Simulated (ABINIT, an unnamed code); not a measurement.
# Quasiparticle gap of BN (P6_3mc) in ABINIT, part 3 of 3

How does a plane-wave GW calculation on BN (P6_3mc) run from the first input to the gap?

ABINIT 10.8.3.22 (patched build); PBEsol and many-body steps on it, plane waves. Known limits of the many-body steps: not at the basis limit; coarse k mesh.

So far. Step 3 (Bands along the symmetry lines): The gap is 5.041 eV, as in the run before at this level. Step 4 (Empty states on the mesh, 3×3×2 mesh, 23 bands): On this mesh the gap is 5.041 eV.

The database entry behind the starting cell has ideal inner coordinates that were not refined, so it need not match the best structure at ambient conditions.

### 5. Screening, 3×3×2 mesh, 19 bands, screening to 98 eV

The RPA dielectric matrix is built and inverted for each q.

This step: RPA screening on PBEsol, plane waves, norm-conserving pseudopotentials.

run.abi reads:

```
acell 3*1.0 Angstrom
rprim 
  2.536000000002 -0.000000000000 0.000000000000
  -1.268000000000 2.196240423999 0.000000000000
  0.000000000000 0.000000000000 4.199000000000
ntypat 2
znucl 5 7
natom 4
typat 1 1 2 2
xred 
  0.666666666667 0.333333333333 0.000000000000
  0.333333333333 0.666666666667 0.500000000000
  0.666666666667 0.333333333333 0.375000000000
  0.333333333333 0.666666666667 0.875000000000
pp_dirpath "pseudos"
pseudos "B.upf, N.upf"
ecut 36
ngkpt 3 3 2
nshiftk 1
shiftk 0 0 0
kptopt 1
chksymbreak 0
istwfk *1
occopt 1
irdwfk 1
optdriver 3
nband 19
ecuteps 3.6
inclvkb 2
awtr 1
symchi 1
indata_prefix "in"
outdata_prefix "out"
tmpdata_prefix "tmp"
```

Run with:

```bash
$ abinit run.abi > log
```

Numbers of over 12 decimals in the logs are rounded to 6 here.

The program printed:

```text
.Version 10.8.3.22 of ABINIT. v10.8.2 released Aug 2026.

 Symmetries : space group P6_3 m c (#186); Bravais hP (primitive hexag.)
[... echo of the input left out ...]
== DATASET  1 ==================================================================
-   mpi_nproc: 1, omp_nthreads: -1 (-1 if OMP is not activated)

--- !DatasetInfo
iteration_state: {dtset: 1, }
dimensions: {natom: 4, nkpt: 6, mband: 19, nsppol: 1, nspinor: 1, nspden: 1, mpw: 1677, }
cutoff_energies: {ecut:  36.0, pawecutdg:  -1.0, }
electrons: {nelect:   1.60000000E+01, charge:   0.00000000E+00, occopt:   1.00000000E+00, tsmear:   1.00000000E-02, }

 SCREENING: Calculation of the susceptibility and dielectric matrices

 Based on a program developped by R.W. Godby, V. Olevano, G. Onida, and L. Reining.
 Incorporated in ABINIT by V. Olevano, G.-M. Rignanese, and M. Torrent.
.Using double precision arithmetic ; gwpc =  8

[... cell and pseudopotentials left out ...]
--------------------------------------------------------------------------------

 ==== K-mesh for the wavefunctions ====
 Number of points in the irreducible wedge :     6
[... list of points left out ...]
 Together with 12 symmetry operations and time-reversal symmetry
 yields    18 points in the full Brillouin Zone.

 ==== Q-mesh for the screening function ====
 Number of points in the irreducible wedge :     6
[... list of points left out ...]
 Together with 12 symmetry operations and time-reversal symmetry
 yields    18 points in the full Brillouin Zone.

 setmesh: FFT mesh size selected  =    15x   15x   30
          total number of points  =         6750

 vcoul_init : cutoff-mode = AUXILIARY_FUNCTION
 q-points for optical limit:   1
     1)      0.000010    0.000020    0.000030

- screening: taking advantage of time-reversal symmetry
- Maximum band index for partially occupied states nbvw = 8
- Remaining bands to be divided among processors   nbcw = 11
- Number of bands treated by each node ~11

 Number of electrons calculated from density =   16.0000; Expected =   16.0000
 average of density, n =  0.101379
 r_s =    1.3304
 omega_plasma =   30.7135 [eV]

 calculating chi0 at frequencies [eV] :
  1    0.000000E+00    0.000000E+00
  2    0.000000E+00    3.071353E+01

--------------------------------------------------------------------------------
  q-point number  1        q = ( 0.000000, 0.000000, 0.000000) [r.l.u.]
--------------------------------------------------------------------------------
[... chi0 elements left out ...]
 For q-point:  0.000010 0.000020 0.000030
  dielectric constant =   5.1934
  dielectric constant without local fields =   5.4117

  Average fulfillment of the sum rule on Im[epsilon] for q-point    1 :     29.96  [%]
[... wings left out ...]
  q-point number  2        q = ( 0.333333, 0.000000, 0.000000) [r.l.u.]
--------------------------------------------------------------------------------
[... chi0 elements left out ...]
  Average fulfillment of the sum rule on Im[epsilon] for q-point    2 :     42.56  [%]

 [... 4 further q-points ...]
```

Numbers from this step:

```
ε∞ with local fields, on this mesh, along the program's q direction : 5.193
the same without local fields                                       : 5.412
plasma frequency                                                    : 30.71 eV
plane waves in the screening matrix                                 : 43
```

Local fields lower ε∞ by 4 %. On a Γ-centred mesh this coarse the value itself is usually too large, while a short band sum pulls it down.

### 6. Self-energy, 3×3×2 mesh, 19 bands, screening to 98 eV

The self-energy is evaluated for the states that the input lists, and the levels follow from it, in one-shot runs by the linearised quasiparticle equation.

This step: G0W0 on PBEsol, plane waves, norm-conserving pseudopotentials.

Edit run.abi of step 5 so:

```diff
@@ -25,8 +25,17 @@
 irdwfk 1
-optdriver 3
+optdriver 4
 nband 19
+gwcalctyp 0
+ecutsigx 36
+symsigma 1
+nkptgw 2
+kptgw 
+  0.0000000000 0.0000000000 0.0000000000
+  0.3333333333 0.3333333333 0.0000000000
+bdgw 
+  7 10
+  7 11
 ecuteps 3.6
-inclvkb 2
-awtr 1
-symchi 1
+irdscr 1
+ppmodel 1
 indata_prefix "in"
```

Run with:

```bash
$ abinit run.abi > log
```

The program printed:

```text
.Version 10.8.3.22 of ABINIT. v10.8.2 released Aug 2026.

 Symmetries : space group P6_3 m c (#186); Bravais hP (primitive hexag.)
[... echo of the input left out ...]
== DATASET  1 ==================================================================
-   mpi_nproc: 1, omp_nthreads: -1 (-1 if OMP is not activated)

--- !DatasetInfo
iteration_state: {dtset: 1, }
dimensions: {natom: 4, nkpt: 6, mband: 19, nsppol: 1, nspinor: 1, nspden: 1, mpw: 1677, }
cutoff_energies: {ecut:  36.0, pawecutdg:  -1.0, }
electrons: {nelect:   1.60000000E+01, charge:   0.00000000E+00, occopt:   1.00000000E+00, tsmear:   1.00000000E-02, }

 SIGMA: Calculation of the GW corrections

 Based on a program developped by R.W. Godby, V. Olevano, G. Onida, and L. Reining.
 Incorporated in ABINIT by V. Olevano, G.-M. Rignanese, and M. Torrent.
.Using double precision arithmetic ; gwpc =  8

[... cell and pseudopotentials left out ...]
--------------------------------------------------------------------------------

 ==== K-mesh for the wavefunctions ====
 Number of points in the irreducible wedge :     6
[... list of points left out ...]
 Together with 12 symmetry operations and time-reversal symmetry
 yields    18 points in the full Brillouin Zone.

 ==== Q-mesh for screening function ====
 Number of points in the irreducible wedge :     6
[... list of points left out ...]
 Together with 12 symmetry operations and time-reversal symmetry
 yields    18 points in the full Brillouin Zone.

 vcoul_init : cutoff-mode = AUXILIARY_FUNCTION
 q-points for optical limit:   1
     1)      0.000010    0.000020    0.000030
 setmesh: FFT mesh size selected  =    27x   27x   48
          total number of points  =        34992

 Number of electrons calculated from density =   16.0000; Expected =   16.0000
 average of density, n =  0.101379
 r_s =    1.3304
 omega_plasma =   30.7135 [eV]

 === KS Band Gaps ===
  >>>> For spin  1
   Minimum direct gap =   8.4459 [eV], located at k-point      :   0.0000  0.0000  0.0000
   Fundamental gap    =   5.0411 [eV], Top of valence bands at :   0.0000  0.0000  0.0000
                                       Bottom of conduction at :   0.3333  0.3333  0.0000
 SIGMA fundamental parameters:
 PLASMON POLE MODEL  1
 number of plane-waves for SigmaX                 1677
 number of plane-waves for SigmaC and W             43
 number of plane-waves for wavefunctions          1677
 number of bands                                    19
 number of independent spin polarizations            1
 number of spinorial components                      1
 number of k-points in IBZ                           6
 number of q-points in IBZ                           6
 number of symmetry operations                      12
 number of k-points in BZ                           18
 number of q-points in BZ                           18
 number of frequencies for dSigma/dE                 9
 frequency step for dSigma/dE [eV]                0.25
 number of omega for Sigma on real axis              0
 max omega for Sigma on real axis  [eV]           0.00
 zcut for avoiding poles [eV]                     0.10

 EPSILON^-1 parameters (SCR file):
 dimension of the eps^-1 matrix on file             43
 dimension of the eps^-1 matrix used                43
 number of plane-waves for wavefunctions          1677
 number of bands                                    19
 number of q-points in IBZ                           6
 number of frequencies                               2
 number of real frequencies                          1
 number of imag frequencies                          1

 matrix elements of self-energy operator (all in [eV])

 Perturbative Calculation

--- !SelfEnergy_ee
iteration_state: {dtset: 1, }
kpoint     : [   0.000,    0.000,    0.000, ]
spin       : 1
KS_gap     :    8.446
QP_gap     :   10.790
Delta_QP_KS:    2.344
data: !SigmaeeData |
     Band     E0 <VxcDFT>   SigX SigC(E0)      Z dSigC/dE  Sig(E)    E-E0       E
        7   8.522 -18.525 -22.211   4.133   0.837  -0.194 -18.151   0.374   8.896
        8   8.522 -18.525 -22.211   4.133   0.837  -0.194 -18.151   0.374   8.896
        9  16.968 -13.576  -6.745  -3.660   0.857  -0.166 -10.857   2.718  19.686
       10  16.968 -13.576  -6.745  -3.660   0.857  -0.166 -10.857   2.718  19.686

--- !SelfEnergy_ee
iteration_state: {dtset: 1, }
kpoint     : [   0.333,    0.333,    0.000, ]
spin       : 1
KS_gap     :   10.530
QP_gap     :   12.923
Delta_QP_KS:    2.393
data: !SigmaeeData |
     Band     E0 <VxcDFT>   SigX SigC(E0)      Z dSigC/dE  Sig(E)    E-E0       E
        7   3.033 -16.107 -21.018   4.569   0.822  -0.216 -16.388  -0.281   2.753
        8   3.033 -16.108 -21.018   4.569   0.822  -0.216 -16.388  -0.281   2.753
        9  13.563 -12.056  -6.379  -3.247   0.869  -0.151  -9.944   2.112  15.675
       10  22.069 -15.753  -7.525  -4.495   0.829  -0.206 -12.657   3.096  25.165
       11  22.069 -15.753  -7.525  -4.495   0.829  -0.206 -12.657   3.096  25.165

== END DATASET(S) ==============================================================
================================================================================

 -outvars: echo values of variables after computation  --------
           etotal      0.0000000000E+00
            nband          19
             nkpt           6
          spgroup         186
 [... the other variables as echoed above ...]

 Calculation completed.
```

This step gave:

- G0W0 gap on the points computed: 6.779 eV
- starting gap on the mesh: 5.041 eV
- k of the valence top: 0, 0, 0
- k of the conduction bottom: 0.3333, 0.3333, 0
- Z at the valence top: 0.837
- Z at the conduction bottom: 0.869
- least direct G0W0 gap on the computed points: 10.79 eV

The gap on the mesh goes from 5.04 eV to 6.78 eV, a correction of +1.74 eV.

Limits: finite bands, cutoff and mesh; coarse k mesh. v1 is the top filled band, c1 the lowest empty one. The levels before and after the correction (eV, zero at the valence-band top of each column):

|  | conduction bottom | valence top |
| --- | --- | --- |
| Kohn-Sham | 5.04 | 0.00 |
| G0W0 | 6.78 | 0.00 |

|  | level | energy (eV) |
| --- | --- | --- |
| Kohn-Sham | Γ v2-v1 | 0.000 |
| Kohn-Sham | Γ c1-c2 | 8.446 |
| Kohn-Sham | (0.333 0.333 0) v2-v1 | -5.489 |
| Kohn-Sham | (0.333 0.333 0) c1 | 5.041 |
| Kohn-Sham | (0.333 0.333 0) c2-c3 | 13.547 |
| G0W0 | Γ v2-v1 | 0.000 |
| G0W0 | Γ c1-c2 | 10.790 |
| G0W0 | (0.333 0.333 0) v2-v1 | -6.143 |
| G0W0 | (0.333 0.333 0) c1 | 6.779 |
| G0W0 | (0.333 0.333 0) c2-c3 | 16.269 |

### 8. What came out

```yaml
pbesol_gap: 5.04 eV, indirect
g0w0_gap_on_the_mesh: 6.78 eV
gw_settings: 3×3×2 mesh, 19 bands, screening to 98 eV, Godby-Needs plasmon pole
known_limits: not at the basis limit; coarse k mesh
```

**Reading.** G0W0 moves the gap on the mesh from 5.04 eV to 6.78 eV (+1.74 eV), with Z of 0.84 and 0.87 at the edges. Local fields lower the RPA ε∞ on this mesh from 5.41 to 5.19; a Γ-centred mesh this coarse tends to raise both, most where the direct gap is narrow, while a short band sum lowers them. Only 2 of the mesh's irreducible points were corrected, so a valley elsewhere could overtake. Bands and cutoff are finite, so the gap is not at the basis limit. The miss can reach some tenths of an eV and take either sign; the mesh is an error of its own. In the G0W0 run levels were corrected at 2 k points alone, so a gap called «on the mesh» is the least over those, and an edge elsewhere would be missed. The 3×3×2 mesh is coarse for this cell, which bears on the long-range parts of exchange and screening.

[Paths, hosts, dates, memory and timing lines, banners, echoed tables and standing remarks are left out of the program output.]

[Logs are printed without paths, hosts, clocks, repeated set-up lines and the standing remarks that a program may print on its own settings, such as how far it seeks lower states.]

[Runs of the session that timed out or met a known fault of the program may be left out.]

[Hosts, paths, dates, database ids (printed as entryN), source tags and the programs' standing remarks are cut or masked in the printed files.]

[G0W0 gaps are taken among the corrected bands and points alone; a level outside them can change the order at an edge.]

[Where the unnamed code stands beside ABINIT at settings called matched, ABINIT's density can come from a denser mesh and the files from another edition; pairs whose starting gaps differed by over 0.03 eV were left out, so agreement reads better than it is.]
